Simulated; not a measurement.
# Magnetic state of Ti2FeS4 (Heideite) from several starts, part 2 of 3

A self-consistent run ends on one state, which hangs on the start. Several orders of Ti2FeS4 (Heideite) are therefore started and their energies compared.

Plane-wave spin-polarised DFT; first run at PBE with U = 4.5 eV on Fe d and U = 3 eV on Ti d; each input names its own settings.

So far, largest site moment (μB): step 2 (order 1, typed as ferro +++) 3.49.

The database entry behind the starting cell has ideal inner coordinates that were not refined, so it need not match the best structure at ambient conditions.

## (3) Order 2, typed as antiferro q=(1/2,1/2,0) +−−++−

Level of this step: PBE with U = 3 eV on Ti d and U = 4.5 eV on Fe d; plane-wave spin-polarised DFT, collinear, PAW, self-consistent single point; PAW set soft_1.

Wavevectors q are in fractions of the reciprocal vectors of the first cell as typed.

Now an order with opposed moments, at the same cutoff and smearing.

To compare like with like, the orbital state of the lowest run so far is carried over.

This order needs a doubled cell of 14 atoms.

Contents of input.yaml:

```yaml
crystal:
  lattice:
    - [13.3395890116, -3.437, 0.0]
    - [13.3395890116, 0.0, 0.0]
    - [-2.6473131945, 0.0, 5.3319735418]
  atoms:
    - { symbol: Ti, position: [0.0, 0.25, 0.25], spin: 1.0 }
    - { symbol: Ti, position: [0.5, 0.25, 0.25], spin: -1.0 }
    - { symbol: Ti, position: [0.0, 0.75, 0.75], spin: -1.0 }
    - { symbol: Ti, position: [0.5, 0.75, 0.75], spin: 1.0 }
    - { symbol: Fe, position: [0.0, 0.0, 0.0], spin: 4.0 }
    - { symbol: Fe, position: [0.5, 0.0, 0.0], spin: -4.0 }
    - { symbol: S, position: [0.0, 0.375, 0.04167] }
    - { symbol: S, position: [0.5, 0.375, 0.04167] }
    - { symbol: S, position: [0.0, 0.625, 0.95833] }
    - { symbol: S, position: [0.5, 0.625, 0.95833] }
    - { symbol: S, position: [0.0, 0.875, 0.54167] }
    - { symbol: S, position: [0.5, 0.875, 0.54167] }
    - { symbol: S, position: [0.0, 0.125, 0.45833] }
    - { symbol: S, position: [0.5, 0.125, 0.45833] }
magnetization:
  spin_polarized: true
kpoints:
  mp_grid: { grid: [4, 8, 4] }
hamiltonian:
  xc: pbe
  hubbard:
    occupation_matrices:
      a0_more:
        matrix:
          - [0.6633, 0.0122, 0.1898, 0.046, 0.3102]
          - [0.0122, 0.2396, 0.0389, 0.0946, 0.026]
          - [0.1898, 0.0389, 0.3213, 0.033, 0.0208]
          - [0.046, 0.0946, 0.033, 0.2332, 0.0665]
          - [0.3102, 0.026, 0.0208, 0.0665, 0.4052]
      a0_less:
        matrix:
          - [0.0816, -0.0232, -0.0026, -0.0262, -0.0092]
          - [-0.0232, 0.1825, 0.0064, 0.079, -0.0025]
          - [-0.0026, 0.0064, 0.2103, 0.0022, -0.0767]
          - [-0.0262, 0.079, 0.0022, 0.1725, -0.0009]
          - [-0.0092, -0.0025, -0.0767, -0.0009, 0.1282]
      a1_more:
        matrix:
          - [0.6633, 0.0122, -0.1898, 0.046, -0.3102]
          - [0.0122, 0.2396, -0.0389, 0.0946, -0.026]
          - [-0.1898, -0.0389, 0.3213, -0.033, 0.0208]
          - [0.046, 0.0946, -0.033, 0.2332, -0.0665]
          - [-0.3102, -0.026, 0.0208, -0.0665, 0.4052]
      a1_less:
        matrix:
          - [0.0816, -0.0232, 0.0026, -0.0262, 0.0092]
          - [-0.0232, 0.1825, -0.0064, 0.079, 0.0025]
          - [0.0026, -0.0064, 0.2103, -0.0022, -0.0767]
          - [-0.0262, 0.079, -0.0022, 0.1725, 0.0009]
          - [0.0092, 0.0025, -0.0767, 0.0009, 0.1282]
      a2_more:
        matrix:
          - [0.9899, 0.0017, 0.0, 0.0011, 0.0]
          - [0.0017, 0.9927, 0.0, 0.0048, 0.0]
          - [0.0, 0.0, 0.9966, 0.0, -0.0004]
          - [0.0011, 0.0048, 0.0, 0.989, 0.0]
          - [0.0, 0.0, -0.0004, 0.0, 0.9881]
      a2_less:
        matrix:
          - [0.1941, -0.0143, 0.0, -0.0491, 0.0]
          - [-0.0143, 0.1645, 0.0, -0.3017, 0.0]
          - [0.0, 0.0, 0.0437, 0.0, 0.0244]
          - [-0.0491, -0.3017, 0.0, 0.8423, 0.0]
          - [0.0, 0.0, 0.0244, 0.0, 0.1425]
    sites:
      - { site: 0, l: d, u_eff: 3.0, starting_ns: [{ spin: up, occupation_matrix: a0_more }, { spin: down, occupation_matrix: a0_less }] }
      - { site: 1, l: d, u_eff: 3.0, starting_ns: [{ spin: up, occupation_matrix: a0_less }, { spin: down, occupation_matrix: a0_more }] }
      - { site: 2, l: d, u_eff: 3.0, starting_ns: [{ spin: up, occupation_matrix: a1_less }, { spin: down, occupation_matrix: a1_more }] }
      - { site: 3, l: d, u_eff: 3.0, starting_ns: [{ spin: up, occupation_matrix: a1_more }, { spin: down, occupation_matrix: a1_less }] }
      - { site: 4, l: d, u_eff: 4.5, starting_ns: [{ spin: up, occupation_matrix: a2_more }, { spin: down, occupation_matrix: a2_less }] }
      - { site: 5, l: d, u_eff: 4.5, starting_ns: [{ spin: up, occupation_matrix: a2_less }, { spin: down, occupation_matrix: a2_more }] }
    projectors: ortho-atomic
  pseudopotentials: { kind: paw, paw: { folder: soft_1 } }
scf:
  occupations: { method: fermi_dirac, width: 0.05 }
  lower_state_search: "off"
checkpoint:
  write: ground.run
  compress: false
  write_wavefunctions: false
  write_every: 100000
```

Command:

```sh
> dft run input.yaml --threads 4 --pin off --max-ram 15360MiB --backend cpu --events-out ev --progress --plain --runs-dir out
```

Numbers of over 12 decimals in the logs are rounded to 6 here.

Log:

```text
Warning: crystal.symmetry: narrowed to the stabiliser of the occupation matrices — unitary ops 2 → 1, anti-unitary 2 → 1; lowered by the specified shells (site 0, l: d), (site 1, l: d), (site 2, l: d), (site 3, l: d); largest admitted image defect 4.4e-16, smallest excluded 6.2e-1 — at a splitting's scale: the group the occupation matrices' own texture admits
[...]
Crystal: 14 atoms, lattice volume = 244.461 Å³
Basis set: ecut = 420 eV, 4739 PW (Γ), FFT grids on a1−a2, a2+a3, a3
Bands: 84, of which v1, the nominal top of the filled ones, is band 64 counted from 1 (63 counted from 0)
Symmetry: 1 space group operations
k-points: 68 of 128 (time reversal used)
[...]
Starting moments: Σ|m| = 12 μB on 6 of 14 sites
[...]
SCF iter   1: F=—  HF=-26182.415350 eV  |F-HF|=—  |Δ(HF+E_count)|=         —  Δρ=4.80e-2 (↑4.80e-2 ↓4.80e-2)  dr2=5.03e1  dr2_m=1.13e0  M=0.000 μB ∫|m|=12.534 μB  β_m=1.00  ethr=3.10e-3  ⟨swp⟩=7.1  Hψ=23878  notcnv=0  defer=1
[...]
SCF iter  37: F=-26177.415492 eV  HF=-26177.415492 eV  |F-HF|=7.65e-8  |Δ(HF+E_count)|=   6.26e-7  Δρ=3.80e-6 (↑3.80e-6 ↓3.80e-6)  dr2=2.12e-8  dr2_m=1.60e-8  M=0.000 μB ∫|m|=11.641 μB  ethr=1.76e-11  ⟨swp⟩=4.1  Hψ=16513  notcnv=0
SCF 1 converged in 37 iterations: F = -26177.415492 eV  dr2 = 2.12e-8
[...]
SCF converged after 37 iterations
Magnetization: 0.0000 μB (64.0000 up, 64.0000 down)
Absolute magnetization: 11.6397 μB (∫|ρ↑−ρ↓|, with the PAW one-centre terms)
[...]
Per-site moments (μB) at R_I (Å): [(0.772555, 1.023607), (-0.772555, 1.023607), (-0.793005, 1.023607), (0.793005, 1.023607), (3.446276, 1.024051), (-3.446276, 1.024051), (-0.039631, 1.023607), (0.039631, 1.023607), (-0.023436, 1.023607), (0.023436, 1.023607), (0.039485, 1.023607), (-0.039485, 1.023607), (0.00217232, 1.023607), (-0.00217232, 1.023607)]
Free energy (F): -26177.415492 eV
[...]
Internal energy: -26177.415463 eV  (E = F + TS)
E sigma→0 (E₀):  -26177.415477 eV
Entropy (-TS):   -0.000029 eV (-0.002 meV/atom)
Fermi energy:    10.112596 eV
[...]
--- Specified on-site occupations, and those of the state reported ---
  electrons in the specified blocks: 23.2376 specified, 23.3081 found
  site 5 (l=d) ↑: largest change of an orbital's occupation 0.0860; electrons 1.3871 specified, 1.4184 found; spectral distance 0.0234
  site 4 (l=d) ↓: largest change of an orbital's occupation 0.0860; electrons 1.3871 specified, 1.4184 found; spectral distance 0.0234
[...]
and 4 further, of a largest change up to 0.0166
Occupation matrices written to <dir>
```

The job ended after 2.6 min (4 threads of Arm Neoverse V1, shared host; peak memory 2.2 GiB).

Site moment by atom:

| atom | site moment (μB) |
| --- | --- |
| Ti1 | 0.77 |
| Ti2 | -0.77 |
| Ti3 | -0.79 |
| Ti4 | 0.79 |
| Fe5 | 3.45 |
| Fe6 | -3.45 |
| S7 | -0.04 |
| S8 | 0.04 |
| S9 | -0.02 |
| S10 | 0.02 |
| S11 | 0.04 |
| S12 | -0.04 |
| S13 | 0.00 |
| S14 | 0.00 |

The run ends antiferromagnetic, with moments up to 3.45 μB, 8.64 meV an atom below the first run in free energy.

## (4) Run 3 (antiferro q=(1/2,1/2,0) +−+−+−)

The density is converged from the given moments; the state reached depends on that start.

The shells start from the occupation matrices of the lowest run so far, in the hope that the orders share one orbital state.

The cell is doubled to 14 atoms to hold this order.

Contents of input.yaml:

```yaml
crystal:
  lattice:
    - [13.3395890116, -3.437, 0.0]
    - [13.3395890116, 0.0, 0.0]
    - [-2.6473131945, 0.0, 5.3319735418]
  atoms:
    - { symbol: Ti, position: [0.0, 0.25, 0.25], spin: 1.0 }
    - { symbol: Ti, position: [0.5, 0.25, 0.25], spin: -1.0 }
    - { symbol: Ti, position: [0.0, 0.75, 0.75], spin: 1.0 }
    - { symbol: Ti, position: [0.5, 0.75, 0.75], spin: -1.0 }
    - { symbol: Fe, position: [0.0, 0.0, 0.0], spin: 4.0 }
    - { symbol: Fe, position: [0.5, 0.0, 0.0], spin: -4.0 }
    - { symbol: S, position: [0.0, 0.375, 0.04167] }
    - { symbol: S, position: [0.5, 0.375, 0.04167] }
    - { symbol: S, position: [0.0, 0.625, 0.95833] }
    - { symbol: S, position: [0.5, 0.625, 0.95833] }
    - { symbol: S, position: [0.0, 0.875, 0.54167] }
    - { symbol: S, position: [0.5, 0.875, 0.54167] }
    - { symbol: S, position: [0.0, 0.125, 0.45833] }
    - { symbol: S, position: [0.5, 0.125, 0.45833] }
magnetization:
  spin_polarized: true
kpoints:
  mp_grid: { grid: [4, 8, 4] }
hamiltonian:
  xc: pbe
  hubbard:
    occupation_matrices:
      a0_more:
        matrix:
          - [0.6554, 0.0164, 0.1856, 0.0476, 0.3094]
          - [0.0164, 0.233, 0.0379, 0.0906, 0.027]
          - [0.1856, 0.0379, 0.3102, 0.0353, 0.0214]
          - [0.0476, 0.0906, 0.0353, 0.2256, 0.0698]
          - [0.3094, 0.027, 0.0214, 0.0698, 0.3889]
      a0_less:
        matrix:
          - [0.0868, -0.0224, -0.0026, -0.0231, -0.0107]
          - [-0.0224, 0.1931, 0.0067, 0.0848, -0.0026]
          - [-0.0026, 0.0067, 0.2223, 0.0019, -0.0799]
          - [-0.0231, 0.0848, 0.0019, 0.1851, -0.0018]
          - [-0.0107, -0.0026, -0.0799, -0.0018, 0.1406]
      a1_more:
        matrix:
          - [0.6936, 0.0268, -0.183, 0.0375, -0.2987]
          - [0.0268, 0.2351, -0.037, 0.0872, -0.0239]
          - [-0.183, -0.037, 0.2981, -0.0246, 0.0063]
          - [0.0375, 0.0872, -0.0246, 0.2334, -0.0532]
          - [-0.2987, -0.0239, 0.0063, -0.0532, 0.3665]
      a1_less:
        matrix:
          - [0.0899, -0.0282, 0.004, -0.0293, 0.0108]
          - [-0.0282, 0.1864, -0.0069, 0.0851, 0.0017]
          - [0.004, -0.0069, 0.2253, -0.0032, -0.0787]
          - [-0.0293, 0.0851, -0.0032, 0.1754, 0.0004]
          - [0.0108, 0.0017, -0.0787, 0.0004, 0.138]
      a2_more:
        matrix:
          - [0.9891, 0.0017, 0.0, 0.0011, 0.0004]
          - [0.0017, 0.9925, 0.0001, 0.005, 0.0002]
          - [0.0, 0.0001, 0.9964, -0.0001, -0.0007]
          - [0.0011, 0.005, -0.0001, 0.9878, -0.0001]
          - [0.0004, 0.0002, -0.0007, -0.0001, 0.9871]
      a2_less:
        matrix:
          - [0.213, -0.0303, 0.0042, -0.0262, -0.0066]
          - [-0.0303, 0.1235, -0.0048, -0.2385, 0.0003]
          - [0.0042, -0.0048, 0.0439, 0.0102, 0.0233]
          - [-0.0262, -0.2385, 0.0102, 0.892, -0.0047]
          - [-0.0066, 0.0003, 0.0233, -0.0047, 0.1461]
    sites:
      - { site: 0, l: d, u_eff: 3.0, starting_ns: [{ spin: up, occupation_matrix: a0_more }, { spin: down, occupation_matrix: a0_less }] }
      - { site: 1, l: d, u_eff: 3.0, starting_ns: [{ spin: up, occupation_matrix: a0_less }, { spin: down, occupation_matrix: a0_more }] }
      - { site: 2, l: d, u_eff: 3.0, starting_ns: [{ spin: up, occupation_matrix: a1_more }, { spin: down, occupation_matrix: a1_less }] }
      - { site: 3, l: d, u_eff: 3.0, starting_ns: [{ spin: up, occupation_matrix: a1_less }, { spin: down, occupation_matrix: a1_more }] }
      - { site: 4, l: d, u_eff: 4.5, starting_ns: [{ spin: up, occupation_matrix: a2_more }, { spin: down, occupation_matrix: a2_less }] }
      - { site: 5, l: d, u_eff: 4.5, starting_ns: [{ spin: up, occupation_matrix: a2_less }, { spin: down, occupation_matrix: a2_more }] }
    projectors: ortho-atomic
  pseudopotentials: { kind: paw, paw: { folder: soft_1 } }
scf:
  occupations: { method: fermi_dirac, width: 0.05 }
  lower_state_search: "off"
checkpoint:
  write: ground.run
  compress: false
  write_wavefunctions: false
  write_every: 100000
```

Log:

```text
[...]
Crystal: 14 atoms, lattice volume = 244.461 Å³
Basis set: ecut = 420 eV, 4739 PW (Γ), FFT grids on a1−a2, a2+a3, a3
Bands: 84, of which v1, the nominal top of the filled ones, is band 64 counted from 1 (63 counted from 0)
Symmetry: 1 space group operations
k-points: 68 of 128 (time reversal used)
[...]
Free energy (F): -26177.414843 eV
[...]
Internal energy: -26177.414769 eV  (E = F + TS)
E sigma→0 (E₀):  -26177.414806 eV
Entropy (-TS):   -0.000075 eV (-0.005 meV/atom)
Fermi energy:    10.012492 eV
[...]
--- Specified on-site occupations, and those of the state reported ---
  electrons in the specified blocks: 23.3082 specified, 23.3157 found
[...]
and 4 further, of a largest change up to 0.0295
Occupation matrices written to <dir>
[key lines of the parts left out:]
SCF converged after 36 iterations
Magnetization: 0.0000 μB (64.0000 up, 64.0000 down)
```

Run time: 2.4 min. Hardware: 4 threads; peak memory 2.2 GiB.

Site moment by atom:

| atom | site moment (μB) |
| --- | --- |
| Ti1 | 0.74 |
| Ti2 | -0.74 |
| Ti3 | 0.74 |
| Ti4 | -0.74 |
| Fe5 | 3.44 |
| Fe6 | -3.44 |
| S7 | -0.03 |
| S8 | 0.03 |
| S9 | -0.03 |
| S10 | 0.03 |
| S11 | 0.02 |
| S12 | -0.02 |
| S13 | 0.02 |
| S14 | -0.02 |

The run ends antiferromagnetic, with moments up to 3.44 μB, 8.60 meV an atom below the first run in free energy.

## (5) Order 4, typed as antiferro q=(0,1/2,0) +−+−+−

To compare like with like, the orbital state of the lowest run so far is carried over.

This order needs a doubled cell of 14 atoms.

This run holds the same structure in another cell (a 13.775 → 6.888 Å, b 13.340 → 13.775 Å, α 116.4 → 115.5°, γ 14.4 → 28.9°).

input.yaml, as its differences from that of step 4:

```diff
@@ -2,20 +2,20 @@
   lattice:
-    - [13.3395890116, -3.437, 0.0]
-    - [13.3395890116, 0.0, 0.0]
+    - [6.6697945058, -1.7185, 0.0]
+    - [13.3395890116, 3.437, 0.0]
     - [-2.6473131945, 0.0, 5.3319735418]
   atoms:
-    - { symbol: Ti, position: [0.0, 0.25, 0.25], spin: 1.0 }
-    - { symbol: Ti, position: [0.5, 0.25, 0.25], spin: -1.0 }
-    - { symbol: Ti, position: [0.0, 0.75, 0.75], spin: 1.0 }
-    - { symbol: Ti, position: [0.5, 0.75, 0.75], spin: -1.0 }
+    - { symbol: Ti, position: [0.25, 0.125, 0.25], spin: 1.0 }
+    - { symbol: Ti, position: [0.25, 0.625, 0.25], spin: -1.0 }
+    - { symbol: Ti, position: [0.75, 0.375, 0.75], spin: 1.0 }
+    - { symbol: Ti, position: [0.75, 0.875, 0.75], spin: -1.0 }
     - { symbol: Fe, position: [0.0, 0.0, 0.0], spin: 4.0 }
-    - { symbol: Fe, position: [0.5, 0.0, 0.0], spin: -4.0 }
-    - { symbol: S, position: [0.0, 0.375, 0.04167] }
-    - { symbol: S, position: [0.5, 0.375, 0.04167] }
-    - { symbol: S, position: [0.0, 0.625, 0.95833] }
-    - { symbol: S, position: [0.5, 0.625, 0.95833] }
-    - { symbol: S, position: [0.0, 0.875, 0.54167] }
-    - { symbol: S, position: [0.5, 0.875, 0.54167] }
-    - { symbol: S, position: [0.0, 0.125, 0.45833] }
-    - { symbol: S, position: [0.5, 0.125, 0.45833] }
+    - { symbol: Fe, position: [0.0, 0.5, 0.0], spin: -4.0 }
+    - { symbol: S, position: [0.375, 0.1875, 0.04167] }
+    - { symbol: S, position: [0.375, 0.6875, 0.04167] }
+    - { symbol: S, position: [0.625, 0.3125, 0.95833] }
+    - { symbol: S, position: [0.625, 0.8125, 0.95833] }
+    - { symbol: S, position: [0.875, 0.4375, 0.54167] }
+    - { symbol: S, position: [0.875, 0.9375, 0.54167] }
+    - { symbol: S, position: [0.125, 0.0625, 0.45833] }
+    - { symbol: S, position: [0.125, 0.5625, 0.45833] }
 magnetization:
@@ -23,3 +23,3 @@
 kpoints:
-  mp_grid: { grid: [4, 8, 4] }
+  mp_grid: { grid: [8, 4, 4] }
 hamiltonian:
```

Log:

```text
[...]
Crystal: 14 atoms, lattice volume = 244.461 Å³
Basis set: ecut = 420 eV, 4729 PW (Γ), FFT grids on a1, −2a1+a2, a3
Bands: 84, of which v1, the nominal top of the filled ones, is band 64 counted from 1 (63 counted from 0)
Symmetry: 1 space group operations
[...]
k-points: 68 of 128 (time reversal used)
[...]
Free energy (F): -26177.374245 eV
[...]
Internal energy: -26177.374213 eV  (E = F + TS)
E sigma→0 (E₀):  -26177.374229 eV
Entropy (-TS):   -0.000032 eV (-0.002 meV/atom)
Fermi energy:    10.084297 eV
[...]
--- Specified on-site occupations, and those of the state reported ---
  electrons in the specified blocks: 23.3082 specified, 23.2993 found
[...]
and 4 further, of a largest change up to 0.0183
Occupation matrices written to <dir>
[key lines of the parts left out:]
SCF converged after 36 iterations
Magnetization: 0.0000 μB (64.0000 up, 64.0000 down)
```

The job ended after 2.7 min (4 threads; peak memory 2.2 GiB; 11 min of CPU time).

The run ends antiferromagnetic, with moments up to 3.45 μB, 5.70 meV an atom below the first run in free energy.

(Part 2 of 3 ends here.)

[Logs and program files are shortened in this print: banners, set-up blocks, solver, clock and traceback lines can be left out without a mark of their own.]

[Logs are printed without paths, hosts, clocks, repeated set-up lines and the standing remarks that a program may print on its own settings, such as how far it seeks lower states.]

[Hosts, paths, dates, database ids (printed as entryN), source tags and the programs' standing remarks are cut or masked in the printed files.]

[Where a cell is said to come from a database of computed structures, the database is the Materials Project.]
